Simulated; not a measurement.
## Bands by layer and vacuum level of the (100) face of fcc Pd (6-atom slab)

How far below the vacuum do the levels of the (100) face of fcc Pd (6-atom slab) lie, and where along the normal do they sit? Spin–orbit coupling is left out of the bands unless a step names it.

From the literature, measured:
- Relaxation, change of first interlayer spacing d12 relative to bulk spacing, clean surface after hydrogen desorption: 0.6 % (LEED I/V analysis; single crystal held above the hydrogen desorption temperature; 400 K; Measured hot at 400 K after hydrogen desorption; clean and hollow-H models fit almost equally well; no error bar given). “Effect of hydrogen on the atomic structure of Pd(001)”, 2004, arxiv:cond-mat/0411685.
- Core-level shift, Pd 3d5/2 surface component relative to bulk, towards lower binding energy: -0.4 eV (synchrotron XPS, photon energy 500 eV; clean sputtered and annealed Pd(100); from a two-component fit of overlapping peaks; overall resolution about 0.2 eV). “The pseudomorphic to bulk fcc phase transition of thin Ni films on Pd(100)”, 2004, arxiv:cond-mat/0401221.

Program: an electronic-structure code. Level of theory: DFT, PBEsol, plane-wave PAW, scalar-relativistic; PAW set soft_1. Results are calculated unless marked as measured.

This is a report of a sequence of runs, with most program output left out.

## 1. The structure

The cell holds 6 atoms: 6 Pd. Its edges and angles: a = 2.753 Å, b = 3.893 Å, c = 22.733 Å, α = 90.0°, β = 90.0°, γ = 135.0°. It derives from Pd. How the cell was made: stoichiometric; both faces alike. Regions: L1, 1 atom (1 Pd); L2, 1 atom (1 Pd); L3, 1 atom (1 Pd); mid, 1 atom (1 Pd); rest, 2 atoms (2 Pd). Vacuum lies along c.

As a file:

```cif
data_structure
_symmetry_space_group_name_H-M 'P 1'
_symmetry_Int_Tables_number 1
_cell_length_a 2.7528
_cell_length_b 3.8930
_cell_length_c 22.7325
_cell_angle_alpha 90.000
_cell_angle_beta 90.000
_cell_angle_gamma 135.000
_cell_volume 172.26
loop_
_atom_site_label
_atom_site_type_symbol
_atom_site_fract_x
_atom_site_fract_y
_atom_site_fract_z
_atom_site_occupancy
Pd1 Pd 0.00000 0.00000 0.71407 1
Pd2 Pd 0.00000 0.50000 0.62844 1
Pd3 Pd 0.00000 0.00000 0.54281 1
Pd4 Pd 0.00000 0.50000 0.45719 1
Pd5 Pd 0.00000 0.00000 0.37156 1
Pd6 Pd 0.00000 0.50000 0.28593 1
```

## 2. Relaxation

Levels and vacuum steps follow bond lengths, so the atoms are relaxed first. 2 atoms are held to stand for the bulk.

The input, input.yaml:

```yaml
crystal:
  lattice:
    - [2.7527666992, 0.0, 0.0]
    - [-2.7527666992, 2.7527666992, 0.0]
    - [0.0, 0.0, 22.7325]
  atoms:
    - { symbol: Pd, position: [1.0, 1.0, 0.714065765] }
    - { symbol: Pd, position: [1.0, 0.5, 0.628439459] }
    - { symbol: Pd, position: [1.0, 1.0, 0.542813153] }
    - { symbol: Pd, position: [1.0, 0.5, 0.457186847] }
    - { symbol: Pd, position: [1.0, 1.0, 0.371560541] }
    - { symbol: Pd, position: [1.0, 0.5, 0.285934235] }
kpoints:
  mp_grid: { grid: [16, 16, 1] }
scf:
  occupations: { method: fermi_dirac, width: 0.05 }
  n_extra_bands: 8
hamiltonian:
  xc: pbesol
  pseudopotentials: { kind: paw, paw: { folder: soft_1 }, xc_functional: pbe }
output:
  forces: true
  write_potential: true
  volumetric_format: []
relax:
  f_tol: 0.03
  max_steps: 45
  constraints: [{ sites: [2, 3] }]
```

Launch:

```bash
$ dft run input.yaml --threads 8 --pin off --max-ram 22528MiB --backend cpu --events-out ev --progress --plain --runs-dir out
```

The job ended after 11 s (8 threads of Arm Neoverse V2, shared host; peak memory 0.91 GiB).

Step by step:

```csv
step,energy less that of the first step (eV),largest force component (eV/Å)
1,0.0000,0.2814
2,-0.0163,0.1387
3,-0.0203,0.0048
4,-0.0203,0.0048
```

The run keeps the 16 symmetry operations that it works with, so distortions that break them were not tested.

The atoms that moved most (Å):

```csv
atom,dx,dy,dz,length
Pd6,0.000,0.000,0.083,0.083
Pd1,0.000,0.000,-0.083,0.083
Pd5,0.000,0.000,0.031,0.031
Pd2,0.000,0.000,-0.031,0.031
```

The relaxed structure:

```xyz
6
Lattice="2.7528 0.0000 0.0000 -2.7528 2.7528 0.0000 0.0000 0.0000 22.7325" Properties=species:S:1:pos:R:3
Pd    0.0000    2.7528   16.1491
Pd    1.3764    1.3764   14.2551
Pd    0.0000    2.7528   12.3395
Pd    1.3764    1.3764   10.3930
Pd    0.0000    2.7528    8.4774
Pd    1.3764    1.3764    6.5834
```

This step gave:

- free energy: -41438.4353 eV
- energy at zero smearing: -41438.3820 eV
- smearing term TS: 0.1067 eV
- Fermi energy: 7.487 eV
- symmetry operations: 16
- work function, upper face: 5.223 eV
- work function, lower face: 5.223 eV

The relaxation ends 3.4 meV an atom lower, with a largest force component of 0.0048 eV/Å on the free atoms.

## 3. Bands by layer

The main run: bands along the zone's path, each state's share in the top and middle regions, the DOS and the planar potential.

The input, input.yaml:

```yaml
crystal:
  lattice:
    - [2.7527666992, 0.0, 0.0]
    - [-2.7527666992, 2.7527666992, 0.0]
    - [0.0, 0.0, 22.7325]
  atoms:
    - { symbol: Pd, position: [1.0, 1.0, 0.7103971339] }
    - { symbol: Pd, position: [1.0, 0.5, 0.6270797502] }
    - { symbol: Pd, position: [1.0, 1.0, 0.542813153] }
    - { symbol: Pd, position: [1.0, 0.5, 0.457186847] }
    - { symbol: Pd, position: [1.0, 1.0, 0.3729202498] }
    - { symbol: Pd, position: [1.0, 0.5, 0.2896028661] }
kpoints:
  mp_grid: { grid: [18, 18, 1] }
scf:
  occupations: { method: fermi_dirac, width: 0.05 }
  n_extra_bands: 8
hamiltonian:
  xc: pbesol
  pseudopotentials: { kind: paw, paw: { folder: soft_1 }, xc_functional: pbe }
output:
  forces: true
  write_potential: true
  volumetric_format: []
  dos:
    projected: true
    de: 0.05
    e_range: [-30, 12]
    method: { smearing: { sigma: 0.15, scheme: gaussian } }
  eigenstates:
    kpoints:
      - [0.5, 0.0, 0.0]
      - [0.45833333, 0.0, 0.0]
      - [0.41666667, 0.0, 0.0]
      - [0.375, 0.0, 0.0]
      - [0.33333333, 0.0, 0.0]
      - [0.29166667, 0.0, 0.0]
      # [... 29 more points ...]
      - [0.05555556, 0.05555556, 0.0]
      - [0.02777778, 0.02777778, 0.0]
    e_range: [-8.0, 4.0]
    unfold:
      supercell_matrix: [[1, 0, 0], [0, 1, 0], [0, 0, 1]]
      layers:
        axis: 3
        edges: [0.113644, 0.415054, 0.415154, 0.584846, 0.584946, 0.886356]
```

It took 7.7 s on 8 threads; peak memory 0.99 GiB; 58 s of CPU time.

This step gave:

* free energy: -41438.4377 eV
* energy at zero smearing: -41438.3833 eV
* smearing term TS: 0.1089 eV
* Fermi energy: 7.479 eV
* zero of energy: Fermi level
* share of occupied states in no projected shell: 0.0643 of the occupied states in the window
* DOS at the Fermi level: 13.22 states/eV/cell
* work function, upper face: 5.230 eV
* work function, lower face: 5.230 eV

A(k,E), total over k along the path and E. Zero: Fermi level.

Values in eV⁻¹, 12 rows by 16 columns, each cell a mean:
```
0.2 0.8 0.6 0.8 0.8 0.6 2.1 3.0 0.7 1.1 1.0 0.6 0.8 0.8 0.6 2.1
0.6 0.9 1.0 0.7 0.7 0.7 1.8 1.9 1.6 0.7 0.7 1.0 0.7 0.7 0.7 1.8
7.3 2.7 2.5 3.8 4.8 3.6 3.5 2.3 2.8 3.1 3.4 2.8 3.9 4.8 3.6 3.5
6.5 7.7 4.6 7.1 6.7 5.8 5.8 6.2 5.8 6.6 5.2 5.4 6.8 6.7 5.8 5.8
3.8 6.6 7.9 7.7 8.0 6.2 4.6 4.3 5.7 6.6 5.0 5.8 7.7 8.0 6.2 4.6
2.1 2.5 6.5 5.4 4.6 8.8 6.8 6.2 5.4 3.5 6.5 7.9 5.6 4.6 8.8 6.8
1.4 4.6 5.0 4.1 4.4 5.0 7.9 8.2 5.6 3.9 4.3 6.0 4.3 4.4 5.0 7.9
4.4 6.5 7.7 3.3 2.5 3.3 2.8 3.1 5.8 6.1 5.7 5.3 3.2 2.5 3.3 2.8
6.7 4.5 2.5 4.8 5.0 3.9 3.3 3.5 4.0 4.9 4.6 3.4 4.8 5.0 3.9 3.3
1.8 0.3 0.9 1.7 2.0 1.8 1.4 1.1 0.3 0.3 0.3 0.9 1.7 2.0 1.8 1.4
0.2 0.1 0.1 1.2 1.3 0.5 0.1 0.1 0.1 0.1 0.1 0.1 1.2 1.3 0.5 0.1
0.1 0.1 0.1 0.4 0.6 0.1 0.1 0.1 0.1 0.1 0.1 0.1 0.3 0.6 0.1 0.1
```
Columns: k along the path (Å⁻¹) from 0 to 6.45 (not evenly spaced); rows upwards: E (eV) from -7.7 to 2.34.

A(k,E), top over k along the path and E. Zero: Fermi level.

Ten even steps from '0' (0.02 eV⁻¹) to '9' (3.83 eV⁻¹), each cell a mean:
```
000000011000341100011000110003
000010000101122001000100101011
000000100000112210001001000011
310100001010100100001000010111
652222243322100122111222433221
785334798658665544555447985586
478436544554445556554565455544
548875678743223379534556786432
132776755654444464765466656544
002364333465334632357753334653
221257644699887532345685447998
012543444446897433114534444468
124552222223224555555432222232
344685211122333443455532111223
556535423443111467654454235421
553112455323333223432224543233
320001233122221000000112321222
000001100100000000000011001000
000000111100000000000001110000
000000000000000000000000000000
000000000000000000000000000000
000000000000000000000000000000
```
Columns: k along the path (Å⁻¹) from 0 to 6.45 (not evenly spaced); rows upwards: E (eV) from -7.7 to 2.34.

A(k,E), middle over k along the path and E. Zero: Fermi level.

Values in eV⁻¹, 12 rows by 16 columns, each cell a mean:
```
0.08 0.23 0.17 0.18 0.12 0.16 0.60 0.86 0.22 0.31 0.32 0.16 0.18 0.12 0.16 0.60
0.14 0.27 0.30 0.22 0.21 0.20 0.58 0.75 0.43 0.23 0.19 0.29 0.22 0.21 0.20 0.58
2.58 0.81 0.80 1.04 1.24 1.03 1.10 0.78 0.99 1.09 1.37 0.83 1.06 1.24 1.03 1.10
1.82 2.29 1.14 1.95 1.96 1.61 1.77 1.75 1.65 1.94 1.27 1.49 1.86 1.96 1.61 1.77
1.25 2.12 2.64 2.62 2.78 1.85 1.41 1.31 1.54 1.87 1.17 1.79 2.59 2.78 1.85 1.41
0.74 0.79 1.72 1.87 1.51 2.93 1.67 1.67 1.90 1.36 2.57 2.34 1.97 1.51 2.93 1.67
0.46 1.47 1.75 1.52 1.67 2.04 3.40 3.22 1.88 1.15 1.37 2.35 1.60 1.67 2.04 3.40
1.09 1.98 2.81 1.02 0.87 0.86 0.91 1.10 1.78 1.62 1.54 1.67 0.96 0.87 0.86 0.91
2.48 2.21 1.11 1.67 1.49 1.49 1.10 1.24 2.01 2.53 2.30 1.54 1.67 1.49 1.49 1.10
0.97 0.15 0.46 0.63 0.87 0.77 0.75 0.56 0.11 0.14 0.12 0.43 0.63 0.87 0.77 0.75
0.07 0.04 0.06 0.55 0.47 0.25 0.05 0.05 0.04 0.04 0.04 0.06 0.55 0.47 0.25 0.05
0.03 0.02 0.02 0.19 0.34 0.03 0.02 0.02 0.02 0.02 0.02 0.02 0.18 0.34 0.03 0.02
```
Columns: k along the path (Å⁻¹) from 0 to 6.45 (not evenly spaced); rows upwards: E (eV) from -7.7 to 2.34.

Peaks of A(k,E) at the labelled points: for each region the eleven nearest the zero at most, each over 6 % of that point's highest, and the highest may be left out; weight and spread sum the levels within three half widths or 0.3 eV, so near peaks share levels. Peaks of the spectral function, the first 40 of 161 rows:

```csv
point,weight on,E (eV),A (1/eV),weight near the peak,rms spread of levels (eV)
"(½,0)",total,-4.84,8.518,4,0.11
"(½,0)",total,-4.52,7.762,2,0
"(½,0)",total,-4.14,7.242,2,0
"(½,0)",total,-3.6,6.805,2,0
"(½,0)",total,-2.5,6.613,2,0
"(½,0)",total,-1.18,8.857,4,0.075
"(½,0)",total,-1.08,8.954,4,0.075
"(½,0)",total,-0.48,7.821,2,0
"(½,0)",total,-0.12,14.1,4,0.011
"(½,0)",total,0.26,14.23,4,0.003
"(½,0)",total,0.6,7.68,2,0
"(½,0)",top,-5.04,2.045,1.584,0.206
"(½,0)",top,-4.84,2.93,1.15,0.105
"(½,0)",top,-4.52,3.085,0.819,0
"(½,0)",top,-4.14,2.938,0.826,0
"(½,0)",top,-3.6,2.288,0.667,0
"(½,0)",top,-2.5,2.093,0.631,0
"(½,0)",top,-1.2,3.338,1.336,0.072
"(½,0)",top,-0.5,3.367,0.922,0
"(½,0)",top,-0.12,4.305,1.207,0.011
"(½,0)",top,0.26,3.75,1,0.001
"(½,0)",top,0.6,3.528,1,0
"(½,0)",middle,-5.32,4.128,2.294,0.138
"(½,0)",middle,-5.06,4.48,2.831,0.187
"(½,0)",middle,-4.86,2.68,1.699,0.102
"(½,0)",middle,-4.52,1.589,0.361,0
"(½,0)",middle,-4.14,1.367,0.348,0
"(½,0)",middle,-3.6,2.228,0.665,0
"(½,0)",middle,-2.5,2.424,0.738,0
"(½,0)",middle,-1.06,3.697,1.327,0.063
"(½,0)",middle,-0.12,5.49,1.585,0.011
"(½,0)",middle,0.26,6.727,2,0.001
Γ,total,-2.82,9.167,3,0.043
Γ,total,-2.38,7.325,2,0
Γ,total,-1.68,9.8,4,0.096
Γ,total,-1.22,11.61,5,0.157
Γ,total,-0.92,9.929,5,0.169
Γ,total,-0.7,5.855,3,0.106
Γ,total,-0.18,10.16,5,0.126
Γ,total,-0.06,9.738,6,0.158
```

The DOS has structure finer than the step of the table below, so its rows give means over 0.5 eV, whole bins alone (the curve runs from -8.82 to 4.78 eV). Peaks (eV: height): total -4.62: 11.3, -2.52: 16.4, -0.93: 12.9, -0.12: 15.9; Pd 4d -3.62: 10.6, -2.52: 15.6, -0.93: 12.2, -0.12: 15.1; Pd 5p* 1.77: 1.65, 2.58: 1.71, 3.17: 1.98, 4.67: 2.08; Pd 5s -4.72: 0.0899.

* holds the states left over by the projection beside any projected weight of its own. The DOS by E, zero at the Fermi level; means over each step; values in states/eV/cell:

```csv
E (eV),total,Pd 4d,Pd 5p*,Pd 5s
-8.0,0,0,0,0
-7.5,9.1e-4,0,9.1e-4,0
-7.0,0.152,0.00247,0.149,6.6e-6
-6.5,0.314,0.0179,0.296,6.9e-5
-6.0,0.616,0.0887,0.527,5.7e-4
-5.5,1.62,0.970,0.639,0.0137
-5.0,7.19,6.30,0.825,0.0680
-4.5,11.1,10.3,0.704,0.0684
-4.0,9.46,8.97,0.454,0.0338
-3.5,9.84,9.47,0.356,0.0102
-3.0,10.4,9.90,0.452,0.00716
-2.5,14.6,13.9,0.659,0.00815
-2.0,10.4,9.88,0.488,0.00496
-1.5,12.1,11.5,0.612,0.00727
-1.0,12.4,11.7,0.631,0.00649
-0.5,12.2,11.5,0.685,0.00651
0.0,12.2,11.5,0.742,0.00488
0.5,2.73,1.69,1.03,0.00445
1.0,1.49,0.369,1.12,0.00262
1.5,1.59,0.301,1.28,0.00234
2.0,1.59,0.213,1.37,0.00136
2.5,1.79,0.194,1.60,0.00131
3.0,1.59,0.124,1.47,7.3e-4
3.5,1.87,0.119,1.75,5.5e-4
4.0,1.61,0.0796,1.53,3.7e-4
4.5,1.63,0.0661,1.57,2.4e-4
```

Sums over each group's atoms; a table of it gives point samples, which can step over narrow peaks. Table of DOS of the group by E, zero at the Fermi level; 7 of 10 lines; values in states/eV:

```csv
E (eV),other layers: Pd 4d,layer 1: Pd 4d,layer 2: Pd 4d,layer 3: Pd 4d,middle: Pd 4d,other layers: Pd 5s,layer 2: Pd 5s
-8,0,0,0,0,0,0,0
-7,6.9e-4,3.3e-4,3.6e-4,2.9e-4,2.9e-4,2.4e-6,1.3e-7
-6,0.0285,0.00878,0.0197,0.0173,0.0173,1.4e-4,1.2e-4
-5,1.38,0.231,1.15,1.67,1.67,0.0150,0.0127
-4,3.16,1.28,1.88,1.26,1.26,0.0144,0.00398
-3,2.84,1.33,1.51,1.90,1.90,0.00256,8.4e-4
-2,3.47,2.36,1.11,1.39,1.39,0.00186,9.3e-4
-1,4.31,2.76,1.55,1.71,1.71,0.00236,0.00140
0,3.95,1.86,2.09,2.14,2.14,0.00146,7.1e-4
1,0.123,0.0552,0.0673,0.0659,0.0659,7.8e-4,4.4e-4
2,0.0578,0.0261,0.0317,0.0376,0.0376,3.6e-4,2.4e-4
3,0.0410,0.0168,0.0242,0.0223,0.0223,2.4e-4,1.6e-4
4,0.0266,0.0107,0.0159,0.0151,0.0151,1.1e-4,6.2e-5
```

This run's widths, added to any smearing of the DOS itself: Gaussian 0.15 eV, Lorentzian 0.1 eV plus 0.05 an eV of depth. Intensity against binding energy, zero at the Fermi level; values in % of the maximum within 13 eV:

```csv
binding energy (eV),21.2 eV,40.8 eV,400 eV,1486.7 eV,9251.7 eV
-1.0,1.89,1.92,1.89,1.89,1.89
-0.5,3.91,3.98,3.91,3.90,3.91
0.0,55.0,55.1,55.0,55.0,55.0
0.5,83.7,86.6,83.6,83.1,83.1
1.0,89.1,92.6,89.0,88.3,88.2
1.5,86.9,89.9,86.8,86.3,86.2
2.0,77.0,80.1,76.9,76.4,76.2
2.5,98.8,99.1,98.8,98.7,98.7
3.0,74.2,73.4,74.2,74.4,74.4
3.5,69.9,69.9,69.9,69.9,69.9
4.0,65.9,65.4,65.9,66.0,66.3
4.5,67.1,64.4,67.2,67.7,68.6
5.0,42.4,39.4,42.5,43.1,44.2
5.5,13.0,12.1,13.0,13.2,14.0
6.0,4.41,4.16,4.41,4.51,5.06
6.5,2.29,2.18,2.29,2.34,2.68
7.0,1.43,1.38,1.43,1.46,1.64
7.5,1.01,0.973,1.01,1.02,1.07
8.0,0.759,0.739,0.760,0.766,0.791
8.5,0.599,0.584,0.599,0.603,0.619
```

Maxima picked by a test of local sharpness, so broad peaks and shoulders can be missing; peaks within 0.45 eV of a curve's cut are left out. Valence peaks, by row:

```csv
photon energy (eV),binding energy (eV),height (% of the maximum within 13 eV),main shell,its share (%)
21.2,4.35,68.62,Pd 4d,99.9
21.2,3.55,70.45,Pd 4d,99.94
21.2,2.55,100,Pd 4d,99.93
21.2,1.55,87.65,Pd 4d,99.92
21.2,0.9,90.24,Pd 4d,99.92
21.2,0.2,97.98,Pd 4d,99.91
40.8,4.3,66.84,Pd 4d,99.98
40.8,3.55,70.55,Pd 4d,99.99
40.8,2.55,100,Pd 4d,99.99
40.8,1.6,90.75,Pd 4d,99.99
40.8,0.9,94.21,Pd 4d,99.99
40.8,0.2,98.95,Pd 4d,99.98
400,4.35,68.68,Pd 4d,99.87
400,3.55,70.45,Pd 4d,99.93
400,2.55,100,Pd 4d,99.93
400,1.55,87.57,Pd 4d,99.92
400,0.9,90.14,Pd 4d,99.92
400,0.2,97.96,Pd 4d,99.92
1487,4.35,69.06,Pd 4d,99.72
1487,3.55,70.42,Pd 4d,99.85
1487,2.55,100,Pd 4d,99.84
1487,1.55,87.04,Pd 4d,99.82
1487,0.9,89.44,Pd 4d,99.82
1487,0.2,97.79,Pd 4d,99.81
9252,4.35,69.73,Pd 4d,98.14
9252,3.55,70.42,Pd 4d,99.05
9252,2.55,100,Pd 4d,99.05
9252,1.55,86.94,Pd 4d,98.96
9252,0.9,89.28,Pd 4d,98.96
9252,0.2,97.84,Pd 4d,98.92
```

The planar mean, electrostatic potential oscillates, so the rows of the table below give means over windows of 1.92 Å about each position, cut where the curve ends. Its maxima inside the range that stand out by 2 % of the span (Å: eV): 7.5: -1.68, 9.4: -1.84, 11.4: -1.27, 13.4: -1.84, 15.2: -1.68. Its minima: 6.5: -15.7, 8.5: -15.9, 10.4: -16.0, 12.4: -16.0, 14.2: -15.9, 16.2: -15.7.

From the Fermi level. Table of planar mean, electrostatic potential by z; means over each step:

```csv
z (Å),"planar mean, electrostatic potential (eV)"
0.96,5.23
2.88,5.22
4.80,4.18
6.72,-8.74
8.64,-9.14
10.56,-9.03
12.48,-9.12
14.40,-9.12
16.32,-8.15
18.24,4.80
20.16,5.23
22.08,5.23
```

Shapes are the site's partial DOS without matrix elements, which overweights lines from ligand s bands. Table of intensity, Pd L-beta2 by emission energy less the core level's binding energy, zero at the Fermi level; read off at these points:

emission energy less the core level's binding energy (eV), intensity, Pd L-beta2 (% of the unpolarised maximum) and a bar:
```
    -8.50        8.5 
    -8.00       10.4 #
    -7.50       13.0 #
    -7.00       16.8 ###
    -6.50       22.4 #####
    -6.00       30.7 #######
    -5.50       42.6 ###########
    -5.00       56.8 ################
    -4.50       70.4 ####################
    -4.00       80.9 ########################
    -3.50       88.8 ##########################
    -3.00       95.2 ############################
    -2.50       99.2 ##############################
    -2.12      100.0 ##############################
    -2.00       99.9 ##############################
    -1.50       97.7 #############################
    -1.00       92.1 ###########################
    -0.50       81.0 ########################
     0.00       64.1 ##################
     0.50       45.8 ############
     1.00       31.8 ########
```

Sums over each group's atoms; left-over states aren't shared out by site. Site centres, by row:

```csv
group,element,shell,occupied states,centre of occupied part (eV),centre up to the window's top (eV)
layer 1,Pd,5s,0.01552,-3.665,-3.371
layer 1,Pd,4d,9.337,-2.045,-1.889
layer 2,Pd,5s,0.02239,-4.13,-3.797
layer 2,Pd,4d,9.301,-2.631,-2.426
layer 3,Pd,5s,0.02162,-4.324,-3.935
layer 3,Pd,4d,9.291,-2.634,-2.426
middle,Pd,5s,0.02162,-4.324,-3.935
middle,Pd,4d,9.291,-2.634,-2.426
other layers,Pd,5s,0.03791,-3.94,-3.622
other layers,Pd,4d,18.64,-2.337,-2.158
```

[end of part 1 of 2]

[Logs are printed without paths, hosts, clocks, repeated set-up lines and the standing remarks that a program may print on its own settings, such as how far it seeks lower states.]

[Hosts, paths, dates, database ids (printed as entryN), source tags and the programs' standing remarks are cut or masked in the printed files.]

[Maps of the electrostatic potential energy from the program leave out the sawtooth potential of an applied field or a dipole correction, so their vacuum need not be flat; work functions include it.]
